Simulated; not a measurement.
# TaC (Fm-3m): in-plane stress against strain, fitted and tested on a withheld row

The database entry behind the starting cell differs from later determinations by our own check (0.1 to 0.3 % short, probably kX units), so it need not match the best structure at ambient conditions.

System: TaC (Fm-3m), 1 C and 1 Ta in the cell. From the study “TaC (Fm-3m): modes against biaxial strain in the (001) plane”.

Method: DFT PBEsol, scalar-relativistic, plane waves, PAW; PAW set soft_1. Settings shared by all rows: cutoff 420 eV, 16×16×16 k-mesh. Spin-orbit coupling is left out, which can matter for the heavy elements here. The runs are without spin polarisation, although the cell has an odd electron count. The PAW files were made for PBE; the program adapts parts of them to the functional of the run, but their partial waves stay those of PBE, an approximation that was not tested in this session. Only the zone centre was solved, so an instability at another wavevector cannot show here.

Stress is positive in compression; energies are extrapolated to zero smearing, and E0 is that at rest; the edges not held and the atoms are relaxed in each cell; all runs use 16×16×16 k points and Methfessel-Paxton smearing of 0.2 eV.

Results; the value marked ? is withheld:

| strain (%) | in-plane stress (GPa) |
| --- | --- |
| -4 | 44.38 |
| -3 | 31.79 |
| -2 | 20.29 |
| -1 | 9.63 |
| 0 | 0.00 |
| 1 | ? |
| 2 | -15.85 |
| 3 | -21.98 |
| 4 | -27.11 |

Choose a law, fit it, and give the withheld in-plane stress (strain = 1 %).

**Law.** Hooke's law makes the stress proportional to the strain at first, and higher-order elasticity bends the line, so a cubic is fitted; stress is positive in compression. In symbols, σ = c0 + c1 x + c2 x² + c3 x³, x in %, with in-plane stress in GPa.

**Fit.** Least squares on 8 rows gives c0 = 0.051239, c1 = -9.0401, c2 = 0.5374 and c3 = 0.0067528.

```
strain (%)  computed      fit  computed − fit
        -4     44.38   44.378           0.002
        -3     31.79   31.826          -0.036
        -2     20.29   20.227           0.063
        -1      9.63    9.622           0.008
         0      0.00    0.051          -0.051
         2    -15.85  -15.825          -0.025
         3    -21.98  -22.050           0.070
         4    -27.11  -27.079          -0.031
```

The slope at zero strain gives a biaxial modulus of −100 c1 = 904 GPa in the (001) plane.

**Prediction.** At strain = 1 % the law predicts -8.445 GPa. The computed value is -8.50 GPa, 0.055 below the prediction. The row lies between fitted rows, so this is an interpolation. The miss is 1.3 times the rms residual of the fit, 0.043.

Wall times in the study that this comes from, which may hold more runs than are used here (PBEsol, TaC, 2 atoms, k-mesh 16×16×16, cutoff 420 eV), all on 4 threads of Arm Neoverse V1, shared host:

| run | runs | wall time |
| --- | --- | --- |
| cell relaxation | 10 | 3.4 to 10 s each |
| DFPT phonons | 9 | 9.6 to 24 s each |

[Logs are printed without paths, hosts, clocks, repeated set-up lines and the standing remarks that a program may print on its own settings, such as how far it seeks lower states.]

[Hosts, paths, dates, database ids (printed as entryN), source tags and the programs' standing remarks are cut or masked in the printed files.]
